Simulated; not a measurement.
## Charge state −1 of Ru_Si in SiO2 (P3_121)

Wanted: the geometry of Ru_Si at charge −1 in SiO2 (P3_121), and the states that it brings. We take a cell of 72 host atoms with 1 Si taken out and 1 Ru put in.

Main program and level: unnamed code; plane-wave PAW DFT, r2SCAN; relaxation and single points of a defect supercell at fixed charge in a uniform background.

### Step 1. The structure

The cell holds 72 atoms: 23 Si, 48 O and 1 Ru. Cell: a = 9.842 Å, b = 9.842 Å, c = 10.833 Å, α = 90.0°, β = 90.0°, γ = 120.0°. It derives from SiO2 (space group P3_121). Nearest the centre at fractional (0.266, 0.266, 0.500): Ru10 at 0.00 Å, O9 at 1.61 Å, O14 at 1.61 Å, O16 at 1.62 Å, O4 at 1.62 Å, Si30 at 3.06 Å, Si38 at 3.06 Å, Si12 at 3.06 Å. The cell carries charge −1.

The host's dielectric constants go in as inputs: (2.49, 2.49, 2.52) for the electrons alone, (4.64, 4.64, 4.86) with the ions, computed on the host (DFPT, PBEsol, on the r2SCAN cell), and a cell off the functional's own equilibrium shifts the ionic part.

The cell's shortest repeat is 9.8 Å.

Spin is on, and the cell's moment is fixed at 1 μB.

### Step 2. Relaxing the atoms, r2SCAN

Random displacements of about 0.05 Å break the site symmetry at the start, so that the relaxation can reach a distorted minimum if there is one. Forces are taken at one point at (¼, ¼, ¼). The cell holds 1 electron more than the neutral one, with a uniform background that keeps it neutral on the whole. The electron count is odd, so at least one spin is unpaired; this run locks the moment at 1 μB.

qm1_M1.relax/input.yaml

```yaml
crystal:
  lattice:
    - [9.84220413, 0.0, 0.0]
    - [-4.92110207, 8.52359881, 0.0]
    - [0.0, 0.0, 10.83306953]
  atoms:
    - { symbol: Si, position: [0.26551436, 0.26551436, 0.0] }
    - { symbol: Si, position: [0.0, 0.23448564, 0.33333333] }
    - { symbol: Si, position: [0.23448564, 0.0, 0.16666667] }
    - { symbol: O, position: [0.13451903, 0.2066065, 0.39229212] }
    - { symbol: O, position: [0.2933935, 0.42791253, 0.05895878] }
    - { symbol: O, position: [0.07208747, 0.36548097, 0.22562545] }
    - { symbol: O, position: [0.2066065, 0.13451903, 0.10770788] }
    - { symbol: O, position: [0.36548097, 0.07208747, 0.27437455] }
    - { symbol: O, position: [0.42791253, 0.2933935, 0.44104122] }
    - { symbol: Ru, position: [0.26551436, 0.26551436, 0.5], spin: 1.0 }
    - { symbol: Si, position: [0.0, 0.23448564, 0.83333333] }
    - { symbol: Si, position: [0.23448564, 0.0, 0.66666667] }
    - { symbol: O, position: [0.13451903, 0.2066065, 0.89229212] }
    - { symbol: O, position: [0.2933935, 0.42791253, 0.55895878] }
    - { symbol: O, position: [0.07208747, 0.36548097, 0.72562545] }
    - { symbol: O, position: [0.2066065, 0.13451903, 0.60770788] }
    - { symbol: O, position: [0.36548097, 0.07208747, 0.77437455] }
    - { symbol: O, position: [0.42791253, 0.2933935, 0.94104122] }
    - { symbol: Si, position: [0.26551436, 0.76551436, 0.0] }
    - { symbol: Si, position: [0.0, 0.73448564, 0.33333333] }
    - { symbol: Si, position: [0.23448564, 0.5, 0.16666667] }
    - { symbol: O, position: [0.13451903, 0.7066065, 0.39229212] }
    - { symbol: O, position: [0.2933935, 0.92791253, 0.05895878] }
    - { symbol: O, position: [0.07208747, 0.86548097, 0.22562545] }
    - { symbol: O, position: [0.2066065, 0.63451903, 0.10770788] }
    - { symbol: O, position: [0.36548097, 0.57208747, 0.27437455] }
    - { symbol: O, position: [0.42791253, 0.7933935, 0.44104122] }
    - { symbol: Si, position: [0.26551436, 0.76551436, 0.5] }
    - { symbol: Si, position: [0.0, 0.73448564, 0.83333333] }
    - { symbol: Si, position: [0.23448564, 0.5, 0.66666667] }
    - { symbol: O, position: [0.13451903, 0.7066065, 0.89229212] }
    - { symbol: O, position: [0.2933935, 0.92791253, 0.55895878] }
    - { symbol: O, position: [0.07208747, 0.86548097, 0.72562545] }
    - { symbol: O, position: [0.2066065, 0.63451903, 0.60770788] }
    - { symbol: O, position: [0.36548097, 0.57208747, 0.77437455] }
    - { symbol: O, position: [0.42791253, 0.7933935, 0.94104122] }
    - { symbol: Si, position: [0.76551436, 0.26551436, 0.0] }
    - { symbol: Si, position: [0.5, 0.23448564, 0.33333333] }
    - { symbol: Si, position: [0.73448564, 0.0, 0.16666667] }
    - { symbol: O, position: [0.63451903, 0.2066065, 0.39229212] }
    - { symbol: O, position: [0.7933935, 0.42791253, 0.05895878] }
    - { symbol: O, position: [0.57208747, 0.36548097, 0.22562545] }
    - { symbol: O, position: [0.7066065, 0.13451903, 0.10770788] }
    - { symbol: O, position: [0.86548097, 0.07208747, 0.27437455] }
    - { symbol: O, position: [0.92791253, 0.2933935, 0.44104122] }
    - { symbol: Si, position: [0.76551436, 0.26551436, 0.5] }
    - { symbol: Si, position: [0.5, 0.23448564, 0.83333333] }
    - { symbol: Si, position: [0.73448564, 0.0, 0.66666667] }
    - { symbol: O, position: [0.63451903, 0.2066065, 0.89229212] }
    - { symbol: O, position: [0.7933935, 0.42791253, 0.55895878] }
    - { symbol: O, position: [0.57208747, 0.36548097, 0.72562545] }
    - { symbol: O, position: [0.7066065, 0.13451903, 0.60770788] }
    - { symbol: O, position: [0.86548097, 0.07208747, 0.77437455] }
    - { symbol: O, position: [0.92791253, 0.2933935, 0.94104122] }
    - { symbol: Si, position: [0.76551436, 0.76551436, 0.0] }
    - { symbol: Si, position: [0.5, 0.73448564, 0.33333333] }
    - { symbol: Si, position: [0.73448564, 0.5, 0.16666667] }
    - { symbol: O, position: [0.63451903, 0.7066065, 0.39229212] }
    - { symbol: O, position: [0.7933935, 0.92791253, 0.05895878] }
    - { symbol: O, position: [0.57208747, 0.86548097, 0.22562545] }
    - { symbol: O, position: [0.7066065, 0.63451903, 0.10770788] }
    - { symbol: O, position: [0.86548097, 0.57208747, 0.27437455] }
    - { symbol: O, position: [0.92791253, 0.7933935, 0.44104122] }
    - { symbol: Si, position: [0.76551436, 0.76551436, 0.5] }
    - { symbol: Si, position: [0.5, 0.73448564, 0.83333333] }
    - { symbol: Si, position: [0.73448564, 0.5, 0.66666667] }
    - { symbol: O, position: [0.63451903, 0.7066065, 0.89229212] }
    - { symbol: O, position: [0.7933935, 0.92791253, 0.55895878] }
    - { symbol: O, position: [0.57208747, 0.86548097, 0.72562545] }
    - { symbol: O, position: [0.7066065, 0.63451903, 0.60770788] }
    - { symbol: O, position: [0.86548097, 0.57208747, 0.77437455] }
    - { symbol: O, position: [0.92791253, 0.7933935, 0.94104122] }
  host:
    repeats: [2, 2, 2]
    atoms:
      - { symbol: Si, position: [0.53102872, 0.53102872, 0.0] }
      - { symbol: Si, position: [0.0, 0.46897128, 0.66666667] }
      # ... 7 more atoms of the perfect host
total_charge: -1
basis:
  ecutwfc: 500
  xc_grid: 2
hamiltonian:
  xc: r2scan
  pseudopotentials: { kind: paw, paw: { folder: soft_1 } }
kpoints:
  mp_grid: { grid: [1, 1, 1], shift: [0.25, 0.25, 0.25] }
magnetization:
  spin_polarized: true
  initial_magnetization: 1
  spin_locking: { lock_magnetization: hard }
scf:
  occupations: { method: fixed }
  max_iter: 80
output:
  forces: true
  charged_corrections:
    epsilon: [2.49, 2.49, 2.52]
    static_epsilon: [4.64, 4.64, 4.86]
    defect_position: [0.265514, 0.265514, 0.5]
relax:
  f_tol: 0.02
  max_steps: 80
  random_displacement: { amplitude: 0.05, seed: 6153 }
checkpoint:
  write: "../qm1_M1.relax.run"
  compress: false
  write_wavefunctions: true
  write_every: 100000
```

On the command line:

```bash
$ dft run input.yaml --threads 4 --pin off --max-ram 15073MiB --backend cpu --events-out ev --progress --plain --runs-dir out
```

Numbers of over 12 decimals in the logs are rounded to 6 here.

The log of the run:

```text
[... repeated set-up lines and file paths are left out, and long positions are rounded to six places ...]
Warning: This run holds its total moment fixed (magnetization.spin_locking.lock_magnetization: hard) and mixes its density by anderson or broyden (scf.mixing.algorithm, typed or taken by auto). [...]
Engine: dft, aarch64-unknown-linux-gnu
Pseudopotentials: kind: paw
Pseudopotential: Si, paw, valence charge 4, recommended cutoff 500 eV (meta_gga), soft_1/Si.paw
Pseudopotential: O, paw, valence charge 6, recommended cutoff 500 eV (meta_gga), soft_1/O.paw
Pseudopotential: Ru, paw, valence charge 16, recommended cutoff 500 eV (meta_gga), soft_1/Ru.paw
Functional definition: r2SCAN
  parameter k0 = 0.174
  parameter k1 = 0.065
  parameter a1 = 4.9479
  exchange = r2scan_x(k0 = k0, k1 = k1, a1 = a1)
  correlation = r2scan_c
Crystal: 72 atoms, lattice volume = 908.797 Å³
Basis set: ecut = 500 eV, 23025 PW (Γ), exchange–correlation on 144×144×160 points (8 copies of the dense FFT grid, shifted against one another)
Bands: 271, of which v1, the nominal top of the filled ones, is band 199 counted from 1 (198 counted from 0)
Symmetry: 1 space group operations
k-points: 1
Non-local potential: Si, projectors of the file, l = 0: 2, l = 1: 2, l = 2: 1
Non-local potential: O, projectors of the file, l = 0: 2, l = 1: 2, l = 2: 1
Non-local potential: Ru, projectors of the file, l = 0: 3, l = 1: 2, l = 2: 2, l = 3: 1
PAW form: soft (Blöchl's): semilocal exchange-correlation on the pseudo side does not see the compensation charge
PAW frozen core: Si, regenerated for the run's functional (the file was generated under x = pbe(κ = 0.804, μ = 0.219515), c = pbe(β = 0.066725))
PAW frozen core: O, regenerated for the run's functional (the file was generated under x = pbe(κ = 0.804, μ = 0.219515), c = pbe(β = 0.066725))
PAW frozen core: Ru, regenerated for the run's functional (the file was generated under x = pbe(κ = 0.804, μ = 0.219515), c = pbe(β = 0.066725))
PAW one-centre angular grid: Si, 302 points (default); XC on 160 Gauss nodes
PAW one-centre angular grid: O, 302 points (default); XC on 160 Gauss nodes
PAW one-centre angular grid: Ru, 590 points (default); XC on 160 Gauss nodes
Initial density: superposition of atomic densities (chi_scale 0.1, normalization cell, long waves kept (reshape's long-wave potential 0.30 eV rms))
Starting moments: Σ|m| = 1 μB on 1 of 72 sites
Initial wavefunctions: pseudopotential atomic-orbital guess
Functional: x = r2scan, c = r2scan; τ floored in thin density (d = 2e-4 eV/Å³)
SCF iter   1: F=—  HF=-47972.463804 eV  |F-HF|=—  |Δ(HF+E_count)|=         —  Δρ=6.39e-2 (↑6.39e-2 ↓6.38e-2)  dr2=1.38e2  dr2_τ=4.24e0  dr2_m=2.92e-1  M=1.000 μB ∫|m|=1.040 μB  β_m=1.20  ethr=3.10e-3  ⟨swp⟩=5.0  Hψ=1760  notcnv=0  defer=140
preconditioner: auto → Resta (q_TF=auto, 2.377 Å⁻¹)  ε∞=3.0  [insulator: Δε(μ)=0.312 eV  Ē_g=14.924 eV  n_scr=212 (ndim 8)  ℏωp=21.1 eV  f_vac=0.005  ε∞_Penn≈3.0]
spin=Collinear: Resta preconditioning applied to the charge; magnetization (m = ρ↑ − ρ↓) channel mixes plain (no charge-response kernel on spin).
SCF iter   2: F=—  HF=-47947.071623 eV  |F-HF|=—  |Δ(HF+E_count)|=    2.54e1  Δρ=3.28e-2 (↑3.28e-2 ↓3.26e-2)  dr2=3.78e1  dr2_τ=4.00e-1  dr2_m=7.92e-3  M=1.000 μB ∫|m|=1.235 μB  β_m=1.20  ethr=3.10e-3  ⟨swp⟩=3.5  Hψ=973  notcnv=0  defer=140  κ⁻¹=1.0e0(r=1)
SCF iter   3: F=—  HF=-47944.369717 eV  |F-HF|=—  |Δ(HF+E_count)|=    2.70e0  Δρ=1.69e-2 (↑1.69e-2 ↓1.63e-2)  dr2=4.74e0  dr2_τ=9.58e-2  dr2_m=3.80e-2  M=1.000 μB ∫|m|=1.161 μB  β_m=1.20  ethr=3.10e-3  ⟨swp⟩=3.0  Hψ=949  notcnv=0  defer=136  κ⁻¹=6.1e-2(r=2)
SCF iter   4: F=—  HF=-47945.029530 eV  |F-HF|=—  |Δ(HF+E_count)|=   6.60e-1  Δρ=1.28e-2 (↑1.28e-2 ↓1.08e-2)  dr2=2.84e0  dr2_τ=5.35e-2  dr2_m=7.82e-2  M=1.000 μB ∫|m|=1.123 μB  β_m=1.20  ethr=1.20e-3  ⟨swp⟩=2.0  Hψ=760  notcnv=0  defer=138  κ⁻¹=1.3e-2(r=3)
SCF iter   5: F=—  HF=-47945.064322 eV  |F-HF|=—  |Δ(HF+E_count)|=   3.48e-2  Δρ=8.07e-3 (↑8.07e-3 ↓7.98e-3)  dr2=1.12e0  dr2_τ=2.77e-2  dr2_m=1.31e-2  M=1.000 μB ∫|m|=1.052 μB  β_m=1.20  ethr=7.16e-4  ⟨swp⟩=3.5  Hψ=823  notcnv=0  defer=140  κ⁻¹=1.1e-2(r=4)
SCF iter   6: F=—  HF=-47945.364954 eV  |F-HF|=—  |Δ(HF+E_count)|=   3.01e-1  Δρ=7.33e-3 (↑7.33e-3 ↓3.33e-3)  dr2=1.16e0  dr2_τ=3.12e-2  dr2_m=9.29e-2  M=1.000 μB ∫|m|=1.082 μB  β_m=1.20  ethr=2.81e-4  ⟨swp⟩=3.5  Hψ=965  notcnv=0  defer=141  κ⁻¹=1.1e-3(r=5)
SCF iter   7: F=—  HF=-47945.319160 eV  |F-HF|=—  |Δ(HF+E_count)|=   4.58e-2  Δρ=2.38e-3 (↑2.38e-3 ↓2.31e-3)  dr2=1.52e-1  dr2_τ=3.69e-3  dr2_m=1.51e-2  M=1.000 μB ∫|m|=1.088 μB  β_m=1.20  ethr=2.81e-4  ⟨swp⟩=4.0  Hψ=821  notcnv=0  defer=141  κ⁻¹=6.4e-4(r=6)
SCF iter   8: F=—  HF=-47945.378533 eV  |F-HF|=—  |Δ(HF+E_count)|=   5.94e-2  Δρ=2.44e-3 (↑2.44e-3 ↓1.03e-3)  dr2=1.20e-1  dr2_τ=3.43e-3  dr2_m=1.42e-2  M=1.000 μB ∫|m|=1.085 μB  β_m=1.20  ethr=3.82e-5  ⟨swp⟩=4.0  Hψ=966  notcnv=0  defer=141  κ⁻¹=3.7e-4(r=7)
SCF iter   9: F=—  HF=-47945.387540 eV  |F-HF|=—  |Δ(HF+E_count)|=   9.01e-3  Δρ=1.50e-3 (↑1.50e-3 ↓5.94e-4)  dr2=2.81e-2  dr2_τ=7.27e-4  dr2_m=4.40e-3  M=1.000 μB ∫|m|=1.063 μB  β_m=1.20  ethr=3.02e-5  ⟨swp⟩=4.0  Hψ=820  notcnv=0  defer=141  κ⁻¹=1.0e-4(r=8)
[...]
relax step  13: F+E_penalty+E_count = -47959.21658799 eV  Δ(F+E_penalty+E_count) = -3.046e-7 eV  max|allowed force component| = 1.700e-2 eV/Å  Δτ_max = 0.0000 Å  (5 SCF iters, accepted)
NSCF: frozen V_eff on 1 k-points
the band table was solved once a step of the walk had ended and its energy, with any forces and stress, was formed, with the checks that follow a solve (2936 applications of the Hamiltonian). They found nothing against the state; [...]
iter 1 solved again at ethr=1.00e-12 eV; its pass at ethr=3.10e-3 eV (dr2=3.70e-9 eV) is discarded
SCF iter   1: F=—  HF=-47959.216588 eV  |F-HF|=—  |Δ(HF+E_count)|=         —  Δρ=7.02e-7 (↑5.23e-7 ↓7.02e-7)  dr2=3.69e-9  dr2_τ=9.91e-11  dr2_m=5.66e-10  M=1.000 μB ∫|m|=1.533 μB  β_m=1.20  ethr=1.00e-12  ⟨swp⟩=2.0  Hψ=1895  notcnv=0
SCF iter   2: F=-47959.216588 eV  HF=-47959.216588 eV  |F-HF|=5.01e-9  |Δ(HF+E_count)|=   3.17e-9  Δρ=6.05e-7 (↑4.55e-7 ↓6.05e-7)  dr2=2.64e-9  dr2_τ=6.62e-11  dr2_m=4.49e-10  M=1.000 μB ∫|m|=1.533 μB  ethr=1.00e-12  ⟨swp⟩=3.0  Hψ=1342  notcnv=0
SCF 14 converged in 2 iterations: F = -47959.216588 eV  dr2 = 2.64e-9
NSCF: frozen V_eff on 1 k-points
the band table was solved once a step of the walk had ended and its energy, with any forces and stress, was formed, with the checks that follow a solve (1878 applications of the Hamiltonian). They found nothing against the state; [...]
SCF converged after 2 iterations
Stability not checked: this state was not tested for a lower state beside it, because the mixer in use, unlike msr1, does not test its closes by its own steps (another_mixer; see scf.mixing.algorithm and scf.lower_state_search)
Magnetization: 1.0000 μB (199.0000 up, 198.0000 down)
Absolute magnetization: 1.5974 μB (∫|ρ↑−ρ↓|, with the PAW one-centre terms)
Spin contamination: 0.3240 ħ² per cell (⟨S²⟩ above its minimum at these occupations)
Per-site moments (μB) at R_I (Å): [(5.9156278190063154e-6, 0.665844), (0.000994651, 0.657653), (4.106665546068685e-5, 0.663944), [... 69 left out ...]
Free energy (F): -47959.216588 eV
Harris-Foulkes:  -47959.216588 eV  (|F-HF|=5.01e-9)
Internal energy: -47959.216588 eV  (E = F + TS)
E sigma→0 (E₀):  -47959.216588 eV
Fermi energy:    5.840934 (↑ 5.450857, ↓ 5.840934) eV
--- Per-component energies (eV) ---
  E_band       = -2175.336730
  E_kinetic    = 9822.297741
  E_local      = -26036.149512  (includes V_loc(G=0)·N_el)
  E_nonlocal   = 3391.915195
  E_hartree    = 9611.621536
  E_xc         = -4837.753991
  E_vxc        = -6416.595621  (∫ρ·V_xc dr)
  E_paw        = -23406.401220  (= ΣΔE_a)
  E_vpaw       = -2563.280031  (= ΣTr[D̂ρ^β])
  E_aug_tail   = 0.014177  (compensation charges beyond the density's cutoff)
  E_vtau       = 403.218244  (kinetic-family band-sum trace: ∫τ·v_τ [+ j·A + Jᵃ·Aᵃ] dr)
  E_ewald      = -16501.158427
  E_core_change = -3.602088  (= ΣΔE_core)
  E_smearing   = -0.000000  (= −TS)
  E_closure    = 0.000000  (closes the sum)
  E_deformation_potential = -12.033371  (in the stress; not in F)
  Σ components = -47959.216588   (vs F -47959.216588, Δ=0.00e0)
--- Forces (eV/Å), atoms counted from 1 ---
  atom   1  Si     0.00252805     0.00115601     0.00260390
  atom   2  Si    -0.00541903     0.00065385    -0.00409966
  [... 1 atom left out ...]
  atom   4  O      0.00778154     0.00291784     0.01134767
  [... 4 atoms left out ...]
  atom   9  O      0.00871485    -0.00684054    -0.00239716
  atom  10  Ru    -0.01182124     0.01701520    -0.00758056
  [... 1 atom left out ...]
  atom  12  Si     0.00041545    -0.00165553    -0.00343706
  [... 1 atom left out ...]
  atom  14  O     -0.00377460     0.00074865     0.00505617
  [... 1 atom left out ...]
  atom  16  O      0.00460795    -0.01684489     0.01520595
  [... 13 atoms left out ...]
  atom  30  Si     0.00589625    -0.00238765    -0.01028558
  [... 1 atom left out ...]
  atom  32  O     -0.00239718     0.00031138     0.00331266
  [... 5 atoms left out ...]
  atom  38  Si     0.00315306    -0.00036880    -0.00411777
  [... 34 atoms left out ...]
  max |Σ_I F_I| component: 1.45e-3 eV/Å
--- Charged-cell corrections in eV (Makov–Payne, q = -1.000 e, ε = [4.640, 4.640, 4.860]) ---
  F (periodic)     = -47959.216588  (uncorrected; the corrections below are reported, never added to it)
  E_corr1          = +0.447975  (monopole, q²α_M/2ε̄L, of the cell on which ε is isotropic)
  F Makov-Payne    = -47958.768613  (F + E_corr1; no measured alignment; for a localised charge, not one spread in a band: unchecked)
  no potential alignment in this run, which stands beside a crystal: run the host's input off dft write-host-input, and read the two finished runs by dft place-levels (neither reads a slab, a wire or a sheet, whose cell leaves a vacuum)
--- Band table (eV) ---
  k-point 0 ↑: bands = ["-69.5802", "-39.0580", "-38.9661", "-38.5924", [... 263 left out ...] "15.0307", "15.0976", "15.1578", "15.2114"]
  k-point 0 ↓: bands = ["-68.7818", "-38.2546", "-37.9398", "-37.8828", [... 263 left out ...] "15.0365", "15.1094", "15.1648", "15.2198"]
--- Relaxed structure (13 steps of the walk, 13 accepted, 0 SCFs on fresh bases) ---
  F+E_penalty+E_count = -47959.21658799 eV   max|allowed force component| = 1.700e-2 eV/Å
  atoms:
    - { symbol: Si, position: [0.270029, 0.269890, -0.000233] }
    - { symbol: Si, position: [0.013783, 0.229132, 0.328797] }
    [... 1 atom left out ...]
    - { symbol: O, position: [0.160018, 0.208209, 0.362277] }
    [... 4 atoms left out ...]
    - { symbol: O, position: [0.470156, 0.255127, 0.465170] }
    - { symbol: Ru, position: [0.306636, 0.306012, 0.499824] }
    [... 1 atom left out ...]
    - { symbol: Si, position: [0.229719, 0.013923, 0.670491] }
    [... 1 atom left out ...]
    - { symbol: O, position: [0.254101, 0.468617, 0.535044] }
    [... 1 atom left out ...]
    - { symbol: O, position: [0.208808, 0.160271, 0.636416] }
    [... 13 atoms left out ...]
    - { symbol: Si, position: [0.220095, 0.518731, 0.665193] }
    [... 1 atom left out ...]
    - { symbol: O, position: [0.275474, 0.943114, 0.552234] }
    [... 5 atoms left out ...]
    - { symbol: Si, position: [0.519075, 0.220253, 0.334776] }
    [... 34 atoms left out ...]
```

Elapsed: 12 min, on 4 threads of Arm Neoverse V1, shared host; peak memory 3.7 GiB.

Relaxation path:

| step | energy less that of the first step (eV) | largest force component (eV/Å) |
| --- | --- | --- |
| 1 | 0.0000 | 20.7610 |
| 2 | -9.4678 | 7.6083 |
| 3 | -12.8510 | 0.9919 |
| 4 | -13.5078 | 0.4192 |
| 5 | -13.6304 | 0.5973 |
| 6 | -13.7099 | 0.2201 |
| 7 | -13.7395 | 0.4552 |
| 8 | -13.8111 | 0.1008 |
| 9 | -13.8173 | 0.0628 |
| 10 | -13.8185 | 0.0466 |
| 11 | -13.8187 | 0.0454 |
| 12 | -13.8193 | 0.0171 |
| 13 | -13.8193 | 0.0170 |

The atoms that moved most (Å, from the sites as typed, ahead of the random displacement, the mean shift of all atoms taken out):

| atom | dx | dy | dz | length |
| --- | --- | --- | --- | --- |
| O9 | 0.604 | -0.324 | 0.263 | 0.734 |
| O14 | -0.587 | 0.349 | -0.257 | 0.730 |
| O34 | -0.231 | 0.303 | 0.261 | 0.462 |
| O40 | 0.378 | -0.048 | -0.260 | 0.461 |
| O4 | 0.243 | 0.015 | -0.323 | 0.405 |
| Ru10 | 0.205 | 0.347 | 0.000 | 0.403 |
| O16 | -0.105 | 0.221 | 0.313 | 0.398 |
| O45 | 0.241 | -0.155 | 0.069 | 0.295 |

The largest force component ends at 0.0170 eV/Å, within the tolerance of 0.02 eV/Å. The energy fell by 13.82 eV, counted from the randomly displaced start.

Neighbours of Ru10 at the end:

| atom | distance (Å) |
| --- | --- |
| O9 | 1.946 |
| O16 | 1.948 |
| O14 | 1.950 |
| O4 | 1.960 |
| Si38 | 3.170 |
| Si12 | 3.175 |
| Si30 | 3.178 |
| Si2 | 3.183 |

(Continued in part 2 of 2.)

[Logs are printed without paths, hosts, clocks, repeated set-up lines and the standing remarks that a program may print on its own settings, such as how far it seeks lower states.]

[Hosts, paths, dates, database ids (printed as entryN), source tags and the programs' standing remarks are cut or masked in the printed files.]

[A defect's name tells the site on which it was built; relaxed atoms can leave that site.]

[For some hosts the program warned that the k-mesh of the response run may be too coarse for force constants and the static dielectric constant; such warnings are not shown here.]
